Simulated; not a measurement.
# C (Fd-3m): B_i (void), q = 0

Aim: the structure, spin and electronic states of B_i (void) in C (Fd-3m) with charge 0. The model is a cell of 128 host atoms with 1 B put in.

Main program and level: unnamed code; plane-wave PAW DFT, PBEsol; relaxation and single points of a defect supercell.

## (1) Set-up

The cell holds 129 atoms: 128 C and 1 B. Cell: a = 10.052 Å, b = 10.052 Å, c = 10.052 Å, α = 60.0°, β = 60.0°, γ = 60.0°. It derives from C (space group Fd-3m). Nearest the centre at fractional (0.188, 0.688, 0.688): B129 at 0.00 Å, C61 at 1.54 Å, C55 at 1.54 Å, C31 at 1.54 Å, C63 at 1.54 Å, C54 at 1.78 Å, C56 at 1.78 Å, C62 at 1.78 Å.

Known beforehand: the electronic dielectric constant, 5.87, and the static one, 5.87, from a response run on this crystal (DFPT, PBEsol) at that run's own cell.

The cell's shortest repeat is 10.1 Å.

The total moment is held at 1 μB.

## (2) Geometry, PBEsol

Random displacements of about 0.05 Å break the site symmetry at the start, so that the relaxation can reach a distorted minimum if there is one. Forces are taken at one point at (¼, ¼, ¼). The electron count is odd, so at least one spin is unpaired; this run locks the moment at 1 μB.

Contents of q0_M1.relax/input.yaml:

```yaml
crystal:
  lattice:
    - [0.0, 1.77688093, 1.77688093]
    - [1.77688093, 0.0, 1.77688093]
    - [1.77688093, 1.77688093, 0.0]
  atoms:
    - { symbol: C, position: [0.0, 0.0, 0.0] }
    - { symbol: C, position: [0.25, 0.25, 0.25] }
  supercell: [4, 4, 4]
  defects: [{ interstitial: { symbol: B, position: [0.1875, 0.6875, 0.6875] } }]
basis:
  ecutwfc: 420
  xc_grid: 2
hamiltonian:
  xc: pbesol
  pseudopotentials: { kind: paw, paw: { folder: soft_1 }, xc_functional: pbe }
kpoints:
  mp_grid: { grid: [1, 1, 1], shift: [0.25, 0.25, 0.25] }
magnetization:
  spin_polarized: true
  initial_magnetization: 1
  spin_locking: { lock_magnetization: hard }
scf:
  occupations: { method: fixed }
  max_iter: 60
output:
  forces: true
  charged_corrections: { epsilon: 5.87, static_epsilon: 5.87 }
relax:
  f_tol: 0.02
  max_steps: 80
  random_displacement: { amplitude: 0.05, seed: 9366 }
checkpoint:
  write: "../q0_M1.relax.run"
  compress: false
  write_wavefunctions: true
  write_every: 100000
```

Started as:

```console
> dft run input.yaml --threads 4 --pin off --max-ram 7536MiB --backend cpu --events-out ev --progress --plain --runs-dir out
```

Numbers of over 12 decimals in the logs are rounded to 6 here.

What it wrote:

```text
[... repeated set-up lines and file paths are left out, and long positions are rounded to six places ...]
Engine: dft, aarch64-unknown-linux-gnu
Pseudopotentials: kind: paw
Pseudopotential: C, paw, valence charge 4, recommended cutoff 420 eV (normal), soft_1/C.paw
Pseudopotential: B, paw, valence charge 3, recommended cutoff 420 eV (normal), soft_1/B.paw
Functional definition: PBEsol
  exchange = pbesol_x
  correlation = pbesol_c
Crystal: 129 atoms, lattice volume = 718.100 Å³
Basis set: ecut = 420 eV, 14163 PW (Γ), exchange–correlation on 144×144×144 points (8 copies of the dense FFT grid, shifted against one another)
Bands: 387, of which v1, the nominal top of the filled ones, is band 258 counted from 1 (257 counted from 0)
Symmetry: 1 space group operations
k-points: 1
Non-local potential: C, projectors of the file, l = 0: 2, l = 1: 2, l = 2: 1
Non-local potential: B, projectors of the file, l = 0: 2, l = 1: 2, l = 2: 1
PAW form: soft (Blöchl's): semilocal exchange-correlation on the pseudo side does not see the compensation charge
PAW frozen core: C, regenerated for the run's functional, and the local potential with it (the file was generated under x = pbe(κ = 0.804, μ = 0.219515), c = pbe(β = 0.066725))
PAW frozen core: B, regenerated for the run's functional, and the local potential with it (the file was generated under x = pbe(κ = 0.804, μ = 0.219515), c = pbe(β = 0.066725))
PAW one-centre angular grid: C, 110 points (default); XC on 64 Gauss nodes
PAW one-centre angular grid: B, 110 points (default); XC on 64 Gauss nodes
Initial density: superposition of atomic densities (chi_scale 0.1, normalization cell, long waves kept (reshape's long-wave potential 0.12 eV rms))
Starting moments: Σ|m| = 1 μB on 129 of 129 sites
Initial wavefunctions: pseudopotential atomic-orbital guess
Functional: x = pbesol(κ = 0.804, μ = 0.123457), c = pbesol(β = 0.046)
SCF iter   1: F=—  HF=-31734.729568 eV  |F-HF|=—  |Δ(HF+E_count)|=         —  Δρ=7.05e-2 (↑7.05e-2 ↓7.02e-2)  dr2=1.02e2  dr2_m=6.08e-2  M=1.000 μB ∫|m|=1.001 μB  β_m=0.30  ethr=3.10e-3  ⟨swp⟩=4.0  Hψ=2622  notcnv=0  defer=252
preconditioner: auto → Resta (q_TF=auto, 2.581 Å⁻¹)  ε∞=4.3  [insulator: Δε(μ)=0.180 eV  Ē_g=17.226 eV  n_scr=180 (ndim 8)  ℏωp=31.4 eV  f_vac=0.000  ε∞_Penn≈4.3]
spin=Collinear: Resta preconditioning applied to the charge; magnetization (m = ρ↑ − ρ↓) channel mixes plain (no charge-response kernel on spin).
SCF iter   2: F=—  HF=-31716.274922 eV  |F-HF|=—  |Δ(HF+E_count)|=    1.85e1  Δρ=5.09e-2 (↑5.09e-2 ↓5.09e-2)  dr2=5.35e1  dr2_m=2.88e-2  M=1.000 μB ∫|m|=1.007 μB  β_m=0.65  ethr=3.10e-3  ⟨swp⟩=3.0  Hψ=1309  notcnv=0  defer=253
SCF iter   3: F=—  HF=-31695.710449 eV  |F-HF|=—  |Δ(HF+E_count)|=    2.06e1  Δρ=7.69e-3 (↑7.69e-3 ↓5.20e-3)  dr2=1.74e0  dr2_m=3.58e-2  M=1.000 μB ∫|m|=1.052 μB  β_m=0.60  ethr=3.10e-3  ⟨swp⟩=3.0  Hψ=1070  notcnv=0  defer=251
SCF iter   4: F=—  HF=-31695.563208 eV  |F-HF|=—  |Δ(HF+E_count)|=   1.47e-1  Δρ=2.68e-3 (↑2.68e-3 ↓2.62e-3)  dr2=9.14e-2  dr2_m=5.10e-4  M=1.000 μB ∫|m|=1.087 μB  β_m=0.75  ethr=3.38e-4  ⟨swp⟩=3.0  Hψ=801  notcnv=0  defer=255
SCF iter   5: F=—  HF=-31695.635920 eV  |F-HF|=—  |Δ(HF+E_count)|=   7.27e-2  Δρ=8.34e-4 (↑8.09e-4 ↓8.34e-4)  dr2=1.93e-2  dr2_m=9.99e-5  M=1.000 μB ∫|m|=1.092 μB  β_m=0.77  ethr=1.77e-5  ⟨swp⟩=3.5  Hψ=1190  notcnv=0  defer=255
SCF iter   6: F=—  HF=-31695.640333 eV  |F-HF|=—  |Δ(HF+E_count)|=   4.41e-3  Δρ=2.89e-4 (↑2.89e-4 ↓2.63e-4)  dr2=3.70e-3  dr2_m=1.55e-5  M=1.000 μB ∫|m|=1.095 μB  β_m=0.70  ethr=3.75e-6  ⟨swp⟩=3.0  Hψ=902  notcnv=0  defer=255
SCF iter   7: F=—  HF=-31695.639537 eV  |F-HF|=—  |Δ(HF+E_count)|=   7.96e-4  Δρ=7.56e-5 (↑7.56e-5 ↓6.34e-5)  dr2=7.52e-5  dr2_m=4.59e-6  M=1.000 μB ∫|m|=1.097 μB  β_m=0.79  ethr=7.19e-7  ⟨swp⟩=2.0  Hψ=777  notcnv=0  defer=255
SCF iter   8: F=—  HF=-31695.639600 eV  |F-HF|=—  |Δ(HF+E_count)|=   6.28e-5  Δρ=2.36e-5 (↑2.36e-5 ↓2.24e-5)  dr2=1.27e-5  dr2_m=8.16e-7  M=1.000 μB ∫|m|=1.098 μB  β_m=0.78  ethr=1.94e-9  ⟨swp⟩=4.0  Hψ=1962  notcnv=0
SCF iter   9: F=—  HF=-31695.639603 eV  |F-HF|=—  |Δ(HF+E_count)|=   2.98e-6  Δρ=1.12e-5 (↑1.12e-5 ↓5.95e-6)  dr2=1.57e-6  dr2_m=3.12e-7  M=1.000 μB ∫|m|=1.099 μB  β_m=0.80  ethr=1.94e-9  ⟨swp⟩=4.0  Hψ=1558  notcnv=0
SCF iter  10: F=—  HF=-31695.639603 eV  |F-HF|=—  |Δ(HF+E_count)|=   3.52e-7  Δρ=4.74e-6 (↑2.28e-6 ↓4.74e-6)  dr2=2.43e-7  dr2_m=6.39e-8  M=1.000 μB ∫|m|=1.099 μB  β_m=0.81  ethr=3.05e-10  ⟨swp⟩=3.0  Hψ=1300  notcnv=0
SCF iter  11: F=-31695.639603 eV  HF=-31695.639603 eV  |F-HF|=1.61e-8  |Δ(HF+E_count)|=   7.06e-8  Δρ=2.34e-6 (↑2.34e-6 ↓1.27e-6)  dr2=3.92e-8  dr2_m=1.86e-8  M=1.000 μB ∫|m|=1.100 μB  ethr=4.72e-11  ⟨swp⟩=2.5  Hψ=1299  notcnv=0
SCF 1 converged in 11 iterations: F = -31695.639603 eV  dr2 = 3.92e-8
  greatest PAW one-centre occupation: 0.683 electrons in one spin orbital (limit 2), on the B atom at site 128 (counted from 0), in its partial waves of l = 0
relax step   1: F+E_penalty+E_count = -31695.63960297 eV  Δ(F+E_penalty+E_count) = +0.000e0 eV  max|allowed force component| = 5.425e0 eV/Å  Δτ_max = 0.0000 Å  (11 SCF iters, dr2 threshold 1.00e-5 eV, accepted)
[... the SCF cycles and remarks between the steps are left out from here to the last step ...]
relax step   2: F+E_penalty+E_count = -31702.17856266 eV  Δ(F+E_penalty+E_count) = -6.539e0 eV  max|allowed force component| = 3.283e0 eV/Å  Δτ_max = 0.0849 Å  (7 SCF iters, dr2 threshold 1.00e-4 eV, accepted)
relax step   3: F+E_penalty+E_count = -31704.86126774 eV  Δ(F+E_penalty+E_count) = -2.683e0 eV  max|allowed force component| = 3.173e0 eV/Å  Δτ_max = 0.2000 Å  (7 SCF iters, dr2 threshold 1.00e-4 eV, accepted)
relax step   4: F+E_penalty+E_count = -31705.52239561 eV  Δ(F+E_penalty+E_count) = -6.611e-1 eV  max|allowed force component| = 3.878e0 eV/Å  Δτ_max = 0.1062 Å  (7 SCF iters, dr2 threshold 1.00e-4 eV, accepted)
relax step   5: F+E_penalty+E_count = -31706.96939312 eV  Δ(F+E_penalty+E_count) = -1.447e0 eV  max|allowed force component| = 5.503e0 eV/Å  Δτ_max = 0.1953 Å  (7 SCF iters, dr2 threshold 1.00e-4 eV, accepted)
relax step   6: F+E_penalty+E_count = -31708.34450578 eV  Δ(F+E_penalty+E_count) = -1.375e0 eV  max|allowed force component| = 3.976e0 eV/Å  Δτ_max = 0.1947 Å  (6 SCF iters, dr2 threshold 1.00e-4 eV, accepted)
relax step   7: F+E_penalty+E_count = -31710.49561527 eV  Δ(F+E_penalty+E_count) = -2.151e0 eV  max|allowed force component| = 2.267e0 eV/Å  Δτ_max = 0.2000 Å  (6 SCF iters, dr2 threshold 1.00e-4 eV, accepted)
relax step   8: F+E_penalty+E_count = -31710.90664046 eV  Δ(F+E_penalty+E_count) = -4.110e-1 eV  max|allowed force component| = 2.092e0 eV/Å  Δτ_max = 0.2000 Å  (6 SCF iters, dr2 threshold 1.00e-4 eV, accepted)
relax step   9: F+E_penalty+E_count = -31710.80176053 eV  Δ(F+E_penalty+E_count) = +1.049e-1 eV  max|allowed force component| = 2.517e0 eV/Å  Δτ_max = 0.1175 Å  (5 SCF iters, dr2 threshold 1.00e-4 eV, rejected (line search))
relax step  10: F+E_penalty+E_count = -31710.98103349 eV  Δ(F+E_penalty+E_count) = -7.439e-2 eV  max|allowed force component| = 1.876e-1 eV/Å  Δτ_max = 0.0577 Å  (7 SCF iters, accepted)
relax step  11: F+E_penalty+E_count = -31710.98261526 eV  Δ(F+E_penalty+E_count) = -1.582e-3 eV  max|allowed force component| = 7.315e-2 eV/Å  Δτ_max = 0.0160 Å  (5 SCF iters, dr2 threshold 2.20e-6 eV, accepted)
relax step  12: F+E_penalty+E_count = -31710.98246282 eV  Δ(F+E_penalty+E_count) = +1.524e-4 eV  max|allowed force component| = 9.296e-2 eV/Å  Δτ_max = 0.0040 Å  (6 SCF iters, rejected (line search))
relax step  13: F+E_penalty+E_count = -31710.98261528 eV  Δ(F+E_penalty+E_count) = -1.824e-8 eV  max|allowed force component| = 7.308e-2 eV/Å  Δτ_max = 0.0000 Å  (6 SCF iters, accepted)
relax step  14: F+E_penalty+E_count = -31710.98246414 eV  Δ(F+E_penalty+E_count) = +1.511e-4 eV  max|allowed force component| = 9.288e-2 eV/Å  Δτ_max = 0.0040 Å  (5 SCF iters, dr2 threshold 8.12e-7 eV, rejected (line search))
SCF iter   1: F=—  HF=-31710.984021 eV  |F-HF|=—  |Δ(HF+E_count)|=         —  Δρ=1.46e-4 (↑1.46e-4 ↓1.31e-4)  dr2=2.97e-4  dr2_m=2.15e-5  M=1.000 μB ∫|m|=1.116 μB  β_m=0.30  ethr=5.49e-7  ⟨swp⟩=5.0  Hψ=1461  notcnv=0  defer=255
SCF iter   2: F=—  HF=-31710.983974 eV  |F-HF|=—  |Δ(HF+E_count)|=   4.66e-5  Δρ=1.02e-4 (↑1.02e-4 ↓9.09e-5)  dr2=1.30e-4  dr2_m=1.14e-5  M=1.000 μB ∫|m|=1.116 μB  β_m=0.61  ethr=5.76e-8  ⟨swp⟩=2.0  Hψ=795  notcnv=0  defer=251
SCF iter   3: F=—  HF=-31710.983896 eV  |F-HF|=—  |Δ(HF+E_count)|=   7.81e-5  Δρ=1.05e-5 (↑1.05e-5 ↓1.00e-5)  dr2=1.03e-6  dr2_m=2.30e-7  M=1.000 μB ∫|m|=1.116 μB  β_m=0.65  ethr=2.52e-8  ⟨swp⟩=2.5  Hψ=1029  notcnv=0  defer=242
SCF iter   4: F=—  HF=-31710.983233 eV  |F-HF|=—  |Δ(HF+E_count)|=   6.64e-4  Δρ=2.83e-6 (↑2.47e-6 ↓2.83e-6)  dr2=6.67e-8  dr2_m=1.67e-8  M=1.000 μB ∫|m|=1.116 μB  β_m=0.77  ethr=1.94e-11  ⟨swp⟩=4.0  Hψ=1982  notcnv=0
SCF iter   5: F=-31710.983233 eV  HF=-31710.983233 eV  |F-HF|=1.13e-10  |Δ(HF+E_count)|=   2.71e-8  Δρ=6.45e-7 (↑5.25e-7 ↓6.45e-7)  dr2=4.09e-9  dr2_m=8.68e-10  M=1.000 μB ∫|m|=1.116 μB  ethr=1.29e-11  ⟨swp⟩=1.0  Hψ=1826  notcnv=0
SCF 15 converged in 5 iterations: F = -31710.983233 eV  dr2 = 4.09e-9
relax step  15: F+E_penalty+E_count = -31710.98323257 eV  Δ(F+E_penalty+E_count) = -6.173e-4 eV  max|allowed force component| = 1.117e-2 eV/Å  Δτ_max = 0.0020 Å  (5 SCF iters, accepted)
NSCF: frozen V_eff on 1 k-points
the band table was solved once a step of the walk had ended and its energy, with any forces and stress, was formed, with the checks that follow a solve (3607 applications of the Hamiltonian). They found nothing against the state; [...]
SCF converged after 5 iterations
Magnetization: 1.0000 μB (258.0000 up, 257.0000 down)
Absolute magnetization: 1.1172 μB (∫|ρ↑−ρ↓|, with the PAW one-centre terms)
Spin contamination: 0.0024 ħ² per cell (⟨S²⟩ above its minimum at these occupations)
Per-site moments (μB) at R_I (Å): [(7.607940304229661e-5, 0.633361), (1.8163040879207322e-5, 0.633926), (0.000103859, 0.633401), [... 126 left out ...]
Free energy (F): -31710.983233 eV
Harris-Foulkes:  -31710.983233 eV  (|F-HF|=1.13e-10)
Internal energy: -31710.983233 eV  (E = F + TS)
E sigma→0 (E₀):  -31710.983233 eV
Fermi energy:    15.363040 (↑ 15.363040, ↓ 13.465989) eV
--- Per-component energies (eV) ---
  E_band       = 2352.949842
  E_kinetic    = 11639.188514
  E_local      = -7016.220517  (includes V_loc(G=0)·N_el)
  E_nonlocal   = 2956.980637
  E_hartree    = 1682.729494
  E_xc         = -6120.997068
  E_vxc        = -7582.144384  (∫ρ·V_xc dr)
  E_paw        = -12379.917798  (= ΣΔE_a)
  E_vpaw       = -1010.316163  (= ΣTr[D̂ρ^β])
  E_aug_tail   = 0.002616  (compensation charges beyond the density's cutoff)
  E_ewald      = -22475.464685
  E_core_change = 2.715573  (= ΣΔE_core)
  E_smearing   = -0.000000  (= −TS)
  E_closure    = -0.000000  (closes the sum)
  Σ components = -31710.983233   (vs F -31710.983233, Δ=0.00e0)
--- Forces (eV/Å), atoms counted from 1 ---
  atom   1  C     -0.00039418     0.00004767     0.00017623
  atom   2  C      0.00077149    -0.00063856     0.00102408
  [... 27 atoms left out ...]
  atom  30  C      0.00009502    -0.00035926    -0.00000947
  atom  31  C     -0.00092227    -0.00077096     0.00272989
  atom  32  C      0.00043750     0.00080838     0.00108397
  [... 21 atoms left out ...]
  atom  54  C     -0.00104795    -0.00044048    -0.00146916
  atom  55  C     -0.00161285    -0.00129455     0.00208332
  atom  56  C      0.00197111     0.00184555     0.00014091
  [... 4 atoms left out ...]
  atom  61  C     -0.00395367    -0.00216894    -0.00165032
  atom  62  C      0.00318694     0.00794591    -0.00415315
  atom  63  C     -0.00016723     0.00180381     0.00420688
  [... 65 atoms left out ...]
  atom 129  B     -0.01116572    -0.00359239    -0.00758396
  max |Σ_I F_I| component: 2.40e-5 eV/Å
--- Band table (eV) ---
  k-point 0 ↑: bands = ["-8.0147", "-7.1543", "-6.6145", "-6.5859", [... 379 left out ...] "24.5282", "24.5576", "24.5643", "24.6008"]
  k-point 0 ↓: bands = ["-8.0016", "-7.1401", "-6.5907", "-6.5792", [... 379 left out ...] "24.5393", "24.5634", "24.5682", "24.6178"]
--- Relaxed structure (15 steps of the walk, 12 accepted, 0 SCFs on fresh bases) ---
  F+E_penalty+E_count = -31710.98323257 eV   max|allowed force component| = 1.117e-2 eV/Å
  atoms:
    - { symbol: C, position: [-0.000225, -0.001497, 0.000567] }
    - { symbol: C, position: [0.062078, 0.060825, 0.063594] }
    [... 27 atoms left out ...]
    - { symbol: C, position: [0.053505, 0.808086, 0.565356] }
    - { symbol: C, position: [-0.005941, 0.746698, 0.754555] }
    - { symbol: C, position: [0.053354, 0.807975, 0.823360] }
    [... 21 atoms left out ...]
    - { symbol: C, position: [0.308438, 0.553181, 0.565357] }
    - { symbol: C, position: [0.247050, 0.493724, 0.754548] }
    - { symbol: C, position: [0.308327, 0.553029, 0.823332] }
    [... 4 atoms left out ...]
    - { symbol: C, position: [0.235214, 0.734896, 0.501630] }
    - { symbol: C, position: [0.358766, 0.858357, 0.517357] }
    - { symbol: C, position: [0.234847, 0.734528, 0.778539] }
    [... 65 atoms left out ...]
    - { symbol: B, position: [0.264586, 0.764350, 0.610687] }
```

Wall time 9.2 min (4 threads of Arm Neoverse V1, shared host); peak memory 3.3 GiB; 36 min of CPU time.

The steps of the relaxation:

```tsv
step	energy less that of the first step (eV)	largest force component (eV/Å)
1	0.0000	5.4254
2	-6.5390	3.2832
3	-9.2217	3.1731
4	-9.8828	3.8776
5	-11.3298	5.5029
6	-12.7049	3.9755
7	-14.8560	2.2670
8	-15.2670	2.0924
9	-15.1622	2.5169
10	-15.3414	0.1876
11	-15.3430	0.0732
12	-15.3429	0.0930
13	-15.3430	0.0731
14	-15.3429	0.0929
15	-15.3436	0.0112
```

Relaxation steps 9, 12, 14 were tried and not accepted.

The atoms that moved most (Å, from the sites as typed, ahead of the random displacement, the mean shift of all atoms taken out):

```tsv
atom	dx	dy	dz	length
B129	0.002	0.001	1.095	1.095
C62	0.006	0.007	0.656	0.656
C63	0.094	0.094	-0.217	0.254
C61	-0.094	-0.095	-0.211	0.250
C93	-0.051	0.048	0.187	0.200
C37	0.048	-0.050	0.187	0.199
C32	0.046	0.011	-0.096	0.107
C56	0.011	0.046	-0.096	0.107
```

The largest force component ends at 0.0112 eV/Å, within the tolerance of 0.02 eV/Å. The energy fell by 15.34 eV, counted from the randomly displaced start.

Neighbours of B129 at the end:

```tsv
atom	distance (Å)
C62	1.338
C63	1.451
C61	1.453
C30	2.176
C32	2.177
C54	2.177
C56	2.177
C37	2.201
C93	2.202
```

Among the bonds that opened: C62–C63 1.54 to 2.24 Å; C62–C61 1.54 to 2.25 Å.

Among the atoms that came to bonding distance: C62–B129 1.34 Å (from 1.78).

(Part 1 of 2 ends here.)

[Logs are printed without paths, hosts, clocks, repeated set-up lines and the standing remarks that a program may print on its own settings, such as how far it seeks lower states.]

[Hosts, paths, dates, database ids (printed as entryN), source tags and the programs' standing remarks are cut or masked in the printed files.]

[A defect's name tells the site on which it was built; relaxed atoms can leave that site.]

[For some hosts the program warned that the k-mesh of the response run may be too coarse for force constants and the static dielectric constant; such warnings are not shown here.]
